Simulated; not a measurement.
# What other settings do to the phonons of BP (P6_3mc)

Wanted: the effect of changed and faulty phonon settings on BP (P6_3mc).

Main program and level: unnamed code; DFT LDA, scalar-relativistic, plane waves, PAW; PAW set soft_1.

Most raw output is cut from this account.

**1. The starting structure**

It takes space group P6_3mc (No. 186, hexagonal). Conventional cell: a = 3.158 Å, b = 3.158 Å, c = 5.241 Å, α = 90.00°, β = 90.00°, γ = 120.00°. B has 4 P at 1.94 to 1.96 Å nearest. Nearest to P lie 4 B at 1.94 to 1.96 Å. Farther neighbours are not listed.

Structure file:

```cif
data_structure
_symmetry_space_group_name_H-M 'P 1'
_symmetry_Int_Tables_number 1
_cell_length_a 3.1584
_cell_length_b 3.1584
_cell_length_c 5.2414
_cell_angle_alpha 90.000
_cell_angle_beta 90.000
_cell_angle_gamma 120.000
_cell_volume 45.28
loop_
_atom_site_label
_atom_site_type_symbol
_atom_site_fract_x
_atom_site_fract_y
_atom_site_fract_z
_atom_site_occupancy
B1 B 0.66667 0.33333 0.50047 1
B2 B 0.33333 0.66667 0.00047 1
P3 P 0.66667 0.33333 0.87453 1
P4 P 0.33333 0.66667 0.37453 1
```

**2. Linear response at the zone centre**

The cell comes from relaxations at this level that are not shown. The zone centre comes first: it holds the modes that light can see, as far as symmetry allows. The response to a homogeneous field gives the Born charges and the dielectric tensor, and its change with displacement the Raman tensors.

Contents of input.yaml:

```yaml
crystal:
  lattice:
    - [3.1583628605, 0.0, 0.0]
    - [-1.5791814302, 2.7352224716, 0.0]
    - [0.0, 0.0, 5.2413757016]
  atoms:
    - { symbol: B, position: [0.6666666667, 0.3333333333, 0.5004742511] }
    - { symbol: B, position: [0.3333333333, 0.6666666667, 0.0004742511] }
    - { symbol: P, position: [0.6666666667, 0.3333333333, 0.8745257489] }
    - { symbol: P, position: [0.3333333333, 0.6666666667, 0.3745257489] }
kpoints:
  mp_grid: { grid: [12, 12, 8] }
hamiltonian:
  xc: lda
  pseudopotentials: { kind: paw, paw: { folder: soft_1 }, xc_functional: pbe }
scf:
  occupations: { method: fixed }
output:
  eigenvalues: true
phonons:
  method: dfpt
  dielectric: true
  rigid_motions: translations
  raman: true
```

Run with:

```
dft run input.yaml --threads 4 --pin off --max-ram 10240MiB --backend cpu --events-out ev --progress --plain --runs-dir out
```

Wall time 76 s (4 threads of Intel Xeon Platinum 8488C (Sapphire Rapids), shared host); peak memory 1.4 GiB; 4.8 min of CPU time.

This step gave:

| Item | Value |
| --- | --- |
| gap on the k-mesh | 0.7852 eV |
| volume per atom | 11.32 Å³ |
| sum-rule residual before enforcement | 7.21e-5 eV/Å² |
| miss of the charge sum rule | 0.009090 e |
| estimated error of the dielectric tensor | 0.03811 |
| estimated error of the Born charges | 0.008988 e |
| point group | 6mm |
| highest optical mode at the zone centre (no LO-TO term) | 817.6 cm⁻¹ |
| lowest optical zone-centre mode | 213.4 cm⁻¹ |
| mean high-frequency dielectric constant | 9.150 |
| largest Born charge (third of the trace) | -0.6633 e |
| mean static dielectric constant | 9.330 |
| top of the zone-centre spectrum with the field | 825.7 cm⁻¹ |

Without the LO-TO term. Patterns of degenerate modes are one choice out of their space. The modes at Γ (shares of kinetic energy by element, %):

| mode | frequency (cm⁻¹) | symmetry | B % | P % |
| --- | --- | --- | --- | --- |
| 1 | 0.0 | acoustic | 26 | 74 |
| 2 | 0.0 | acoustic | 26 | 74 |
| 3 | 0.0 | acoustic | 26 | 74 |
| 4 | 213.4 | E2 | 24 | 76 |
| 5 | 213.4 | E2 | 24 | 76 |
| 6 | 519.5 | B1 | 0 | 100 |
| 7 | 774.7 | B1 | 100 | 0 |
| 8 | 779.8 | E2 | 76 | 24 |
| 9 | 779.8 | E2 | 76 | 24 |
| 10 | 807.1 | A1 | 74 | 26 |
| 11 | 817.6 | E1 | 74 | 26 |
| 12 | 817.6 | E1 | 74 | 26 |

Displacements in mode 4 (213.4 cm⁻¹), the largest set to 1:
```
B1  -0.94  0.00  0.00
B2   0.94  0.00  0.00
P3   1.00  0.00  0.00
P4  -1.00  0.00  0.00
```

Displacements in mode 9 (779.8 cm⁻¹), the largest set to 1:
```
B1  -1.00  0.00  0.00
B2   1.00  0.00  0.00
P3  -0.33  0.00  0.00
P4   0.33  0.00  0.00
```

Before it was imposed, the acoustic sum rule was missed by 7.2e-5 eV/Å² and the charge sum rule by 0.0091 e. Small misses are needed for a sound result but don't prove that mesh and cutoff are converged. The lowest optical mode is real, 213 cm⁻¹.

**3. The dispersion**

Stability and thermal properties need the whole zone. Linear response on a 3×3×2 q mesh gives force constants as far as a supercell of that size would, and the tensors from the zone-centre run are typed in so that the long-range dipole term is interpolated apart.

input.yaml, the sections that differ from step 2:

```yaml
phonons:
  method: dfpt
  qmesh: [3, 3, 2]
  temperatures: { t_max: 1000, t_step: 50 }
  qpath:
    path:
      - [[0.0, 0.0, 0.0], [0.5, 0.0, 0.0], [0.33333333, 0.33333333, 0.0], [0.0, 0.0, 0.0], [0.0, 0.0, 0.5], [0.5, 0.0, 0.5], [0.33333333, 0.33333333, 0.5], [0.0, 0.0, 0.5]]
      - [[0.5, 0.0, 0.5], [0.5, 0.0, 0.0]]
      - [[0.33333333, 0.33333333, 0.5], [0.33333333, 0.33333333, 0.0]]
    npoints: 10
  non_analytic_term:
    high_frequency_dielectric_tensor: [[8.9812, 0.0, 0.0], [0.0, 8.9812, 0.0], [0.0, 0.0, 9.487]]
    born_effective_charges:
      - { species: B, tensor: [[-0.6614, 0.0, 0.0], [0.0, -0.6614, 0.0], [0.0, 0.0, -0.6672]] }
      - { species: B, tensor: [[-0.6614, 0.0, 0.0], [0.0, -0.6614, 0.0], [0.0, 0.0, -0.6672]] }
      - { species: P, tensor: [[0.6614, 0.0, 0.0], [0.0, 0.6614, 0.0], [0.0, 0.0, 0.6672]] }
      - { species: P, tensor: [[0.6614, 0.0, 0.0], [0.0, 0.6614, 0.0], [0.0, 0.0, 0.6672]] }
    source: "zone-centre run at this cell"
# crystal, kpoints, hamiltonian, scf, output: as in step 2
```

The job ended after 2.3 min (4 threads; peak memory 1.2 GiB).

Numbers from this step:

| Property | Result |
| --- | --- |
| sum-rule residual before enforcement | 3.85e-6 eV/Å² |
| lowest frequency on the path | 0 cm⁻¹ |
| highest frequency on the path or at a solved wavevector | 825.7 cm⁻¹ |
| mean frequency | 551.3 cm⁻¹ |
| Debye temperature (second moment) | 1107 K |
| logarithmic mean frequency | 496.4 cm⁻¹ |
| lowest mode on the q mesh (acoustic modes at Γ apart) | 169.5 cm⁻¹ |
| zero-point energy per atom | 102.5 meV |
| heat capacity at 300 K | 14.5 J/(mol atoms K) |
| vibrational entropy at 300 K | 9.923 J/(mol atoms K) |
| edges of the widest gap between branches, on path and mesh | 519.4, 679.1 cm⁻¹ |

Frequencies (cm⁻¹) solved at each irreducible wavevector; negative means imaginary. Frequencies by wavevector, by row:

| q in reciprocal lattice units | star | mode 1 | mode 2 | mode 3 | mode 4 | mode 10 | mode 11 | mode 12 |
| --- | --- | --- | --- | --- | --- | --- | --- | --- |
| 0 0 0 | 1 | 0 | 0 | 0 | 213.4 | 807.1 | 817.6 | 817.6 |
| 0 0 -0.5 | 1 | 169.5 | 169.5 | 169.5 | 169.5 | 796.2 | 800.2 | 800.2 |
| 0 0.3333 0 | 6 | 204.8 | 247.5 | 289.6 | 391.9 | 783.3 | 789.7 | 817.6 |
| 0 0.3333 -0.5 | 6 | 260.6 | 260.6 | 298.4 | 298.4 | 755.2 | 801.3 | 801.3 |
| 0.3333 0.3333 0 | 2 | 362.5 | 362.5 | 375.7 | 420 | 761.8 | 770.3 | 810.5 |
| 0.3333 0.3333 -0.5 | 2 | 281.2 | 281.2 | 408 | 408 | 746.1 | 783.6 | 783.6 |

Symmetry leaves 6 wavevectors to solve. The lowest mode among them, the acoustic zeros apart, lies at q = (0, 0, -0.5) and is real, 169 cm⁻¹.

**4. Test: three SCF iterations**

The change under test: three SCF iterations. The ground state may not be reached. Against the base run the input also has no typed dielectric and Born tensors and no q mesh.

input.yaml, the sections that differ from step 3:

```yaml
scf:
  occupations: { method: fixed }
  max_iter: 3
phonons:
  method: dfpt
# crystal, kpoints, hamiltonian, output: as in step 3
```

Run time: 3.5 s. Hardware: 4 threads; peak memory 0.58 GiB.

The program's message: “did not converge after 3 iterations: dr2 = 3.48e-2 (threshold 1.00e-10), under the density mixer `msr1`, which `scf.mixing.algorithm: auto` chose by the deck's other keys (type `scf.mixing.algorithm: …”

The fault put into the input: too few SCF iterations.

**5. Test: a typed displacement of 0.08 Å**

The change under test: a typed displacement of 0.08 Å. A short step drowns in force noise and a long one picks up anharmonic terms. Against the base run the input also has finite displacements, to which this key belongs, in place of linear response, in the unit cell and no typed dielectric and Born tensors.

input.yaml: that of step 4 with these lines changed.

```diff
@@ -17,3 +17,2 @@
   occupations: { method: fixed }
-  max_iter: 3
 output:
@@ -21,2 +20,4 @@
 phonons:
-  method: dfpt
+  method: fd
+  supercell: [1, 1, 1]
+  amplitude: 0.08
```

The job ended after 12 s (4 threads; peak memory 0.64 GiB; 44 s of CPU time).

This step gave:

| Item | Value |
| --- | --- |
| gap on the k-mesh | 0.7851 eV |
| sum-rule residual before enforcement | 0.1238 eV/Å² |
| highest optical mode at the zone centre (no LO-TO term) | 817.4 cm⁻¹ |
| lowest optical zone-centre mode | 211.0 cm⁻¹ |

Without the LO-TO term. Patterns of degenerate modes are one choice out of their space. Modes at Γ, with each element's share of the kinetic energy:

| mode | frequency (cm⁻¹) | symmetry | B % | P % |
| --- | --- | --- | --- | --- |
| 1 | 0.0 | acoustic | 26 | 74 |
| 2 | 0.0 | acoustic | 26 | 74 |
| 3 | 0.0 | acoustic | 26 | 74 |
| 4 | 211.0 | E2 | 24 | 76 |
| 5 | 211.0 | E2 | 24 | 76 |
| 6 | 519.2 | B1 | 0 | 100 |
| 7 | 774.3 | B1 | 100 | 0 |
| 8 | 780.2 | E2 | 76 | 24 |
| 9 | 780.2 | E2 | 76 | 24 |
| 10 | 806.4 | A1 | 74 | 26 |
| 11 | 817.4 | E1 | 74 | 26 |
| 12 | 817.4 | E1 | 74 | 26 |

With finite displacements and a typed displacement of 0.08 Å in place of linear response, the modes at Γ move by up to 2.4 cm⁻¹.

**6. Test: a typed displacement of 0.01 Å**

The change under test: a typed displacement of 0.01 Å. A short step drowns in force noise and a long one picks up anharmonic terms. Against the base run the input also has finite displacements, to which this key belongs, in place of linear response, in the unit cell and no typed dielectric and Born tensors.

input.yaml: that of step 5 with these lines changed.

```diff
@@ -22,2 +22,2 @@
   supercell: [1, 1, 1]
-  amplitude: 0.08
+  amplitude: 0.01
```

Wall time 10 s (4 threads); peak memory 0.64 GiB.

This step gave:

| Quantity | Value |
| --- | --- |
| sum-rule residual before enforcement | 0.002242 eV/Å² |
| highest optical mode at the zone centre (no LO-TO term) | 817.6 cm⁻¹ |
| lowest optical zone-centre mode | 213.4 cm⁻¹ |

Without the LO-TO term. Patterns of degenerate modes are one choice out of their space. The modes at Γ (shares of kinetic energy by element, %):

| mode | frequency (cm⁻¹) | symmetry | B % | P % |
| --- | --- | --- | --- | --- |
| 1 | 0.0 | acoustic | 26 | 74 |
| 2 | 0.0 | acoustic | 26 | 74 |
| 3 | 0.0 | acoustic | 26 | 74 |
| 4 | 213.4 | E2 | 24 | 76 |
| 5 | 213.4 | E2 | 24 | 76 |
| 6 | 519.4 | B1 | 0 | 100 |
| 7 | 774.7 | B1 | 100 | 0 |
| 8 | 779.8 | E2 | 76 | 24 |
| 9 | 779.8 | E2 | 76 | 24 |
| 10 | 807.1 | A1 | 74 | 26 |
| 11 | 817.6 | E1 | 74 | 26 |
| 12 | 817.6 | E1 | 74 | 26 |

With finite displacements and a typed displacement of 0.01 Å in place of linear response, the modes at Γ move by less than 0.1 cm⁻¹.

**7. Test: Fermi-Dirac smearing 0.025 eV**

The change under test: Fermi-Dirac smearing 0.025 eV. Smearing changes how the states near the Fermi level or the gap screen a displacement. Against the base run the input also has a 2×2×2 q mesh and no typed dielectric and Born tensors.

input.yaml, the sections that differ from step 6:

```yaml
scf:
  occupations: { method: fermi_dirac, width: 0.025 }
phonons:
  method: dfpt
  qmesh: [2, 2, 2]
  temperatures: { t_max: 1000, t_step: 50 }
  qpath:
    path:
      - [[0.0, 0.0, 0.0], [0.5, 0.0, 0.0], [0.33333333, 0.33333333, 0.0], [0.0, 0.0, 0.0], [0.0, 0.0, 0.5], [0.5, 0.0, 0.5], [0.33333333, 0.33333333, 0.5], [0.0, 0.0, 0.5]]
      - [[0.5, 0.0, 0.5], [0.5, 0.0, 0.0]]
      - [[0.33333333, 0.33333333, 0.5], [0.33333333, 0.33333333, 0.0]]
    npoints: 10
# crystal, kpoints, hamiltonian, output: as in step 6
```

It took 66 s on 4 threads; peak memory 1.1 GiB; 4.2 min of CPU time.

Numbers from this step:

| Property | Result |
| --- | --- |
| gap on the k-mesh | 0.7852 eV |
| sum-rule residual before enforcement | 3.97e-6 eV/Å² |
| miss of the charge sum rule | 0.002281 e |
| estimated error of the dielectric tensor | 0.03133 |
| estimated error of the Born charges | 0.006435 e |
| mean frequency | 550.7 cm⁻¹ |
| mean high-frequency dielectric constant | 9.145 |
| largest Born charge (third of the trace) | -0.6634 e |
| edges of the widest gap between branches, on path and mesh | 519.4, 703.1 cm⁻¹ |

Frequencies (cm⁻¹) solved at each irreducible wavevector; negative means imaginary. Frequencies by wavevector, by row:

| q in reciprocal lattice units | star | mode 1 | mode 2 | mode 3 | mode 4 | mode 10 | mode 11 | mode 12 |
| --- | --- | --- | --- | --- | --- | --- | --- | --- |
| 0 0 0 | 1 | 0 | 0 | 0 | 213.4 | 807.1 | 817.6 | 817.6 |
| 0 0 -0.5 | 1 | 169.5 | 169.5 | 169.5 | 169.5 | 796.2 | 800.2 | 800.2 |
| 0 -0.5 0 | 3 | 221.5 | 297.7 | 308 | 404.7 | 774.1 | 780 | 817.6 |
| 0 -0.5 -0.5 | 3 | 271.6 | 271.6 | 295.4 | 295.4 | 749.4 | 791 | 791 |

Without the LO-TO term. Patterns of degenerate modes are one choice out of their space. The modes at Γ (shares of kinetic energy by element, %):

(Unchanged from step 2.)

With Fermi-Dirac smearing 0.025 eV the modes at Γ move by less than 0.1 cm⁻¹. The gap is many times the width, so the smearing changes the occupations by next to nothing.

**8. Outcome**

| Item | Value |
| --- | --- |
| highest optical mode at the zone centre (no LO-TO term), base | 818 cm⁻¹ |
| lowest optical zone-centre mode, base | 213 cm⁻¹ |
| highest optical mode at the zone centre (no LO-TO term), a typed displacement of 0.08 Å | 817 cm⁻¹ |
| lowest optical zone-centre mode, a typed displacement of 0.08 Å | 211 cm⁻¹ |
| highest optical mode at the zone centre (no LO-TO term), a typed displacement of 0.01 Å | 818 cm⁻¹ |
| lowest optical zone-centre mode, a typed displacement of 0.01 Å | 213 cm⁻¹ |
| highest optical mode at the zone centre (no LO-TO term), Fermi-Dirac smearing 0.025 eV | 818 cm⁻¹ |
| lowest optical zone-centre mode, Fermi-Dirac smearing 0.025 eV | 213 cm⁻¹ |

In words: Of the tests that ran, the largest move (2.4 cm⁻¹) comes with a typed displacement of 0.08 Å. With three SCF iterations the run did not converge: too few SCF iterations. With finite displacements and a typed displacement of 0.08 Å in place of linear response, the modes at Γ move by up to 2.4 cm⁻¹. With finite displacements and a typed displacement of 0.01 Å in place of linear response, the modes at Γ move by less than 0.1 cm⁻¹. With Fermi-Dirac smearing 0.025 eV the modes at Γ move by less than 0.1 cm⁻¹. The gap is many times the width, so the smearing changes the occupations by next to nothing. The program warns that the interpolation holds no quadrupole term, so branches close to Γ can be off in this crystal. The PAW files were made for PBE and serve the other functionals too. These are harmonic frequencies at zero temperature: anharmonic shifts, linewidths and thermal expansion are left out.

[Logs are printed without paths, hosts, clocks, repeated set-up lines and the standing remarks that a program may print on its own settings, such as how far it seeks lower states.]

[Hosts, paths, dates, database ids (printed as entryN), source tags and the programs' standing remarks are cut or masked in the printed files.]
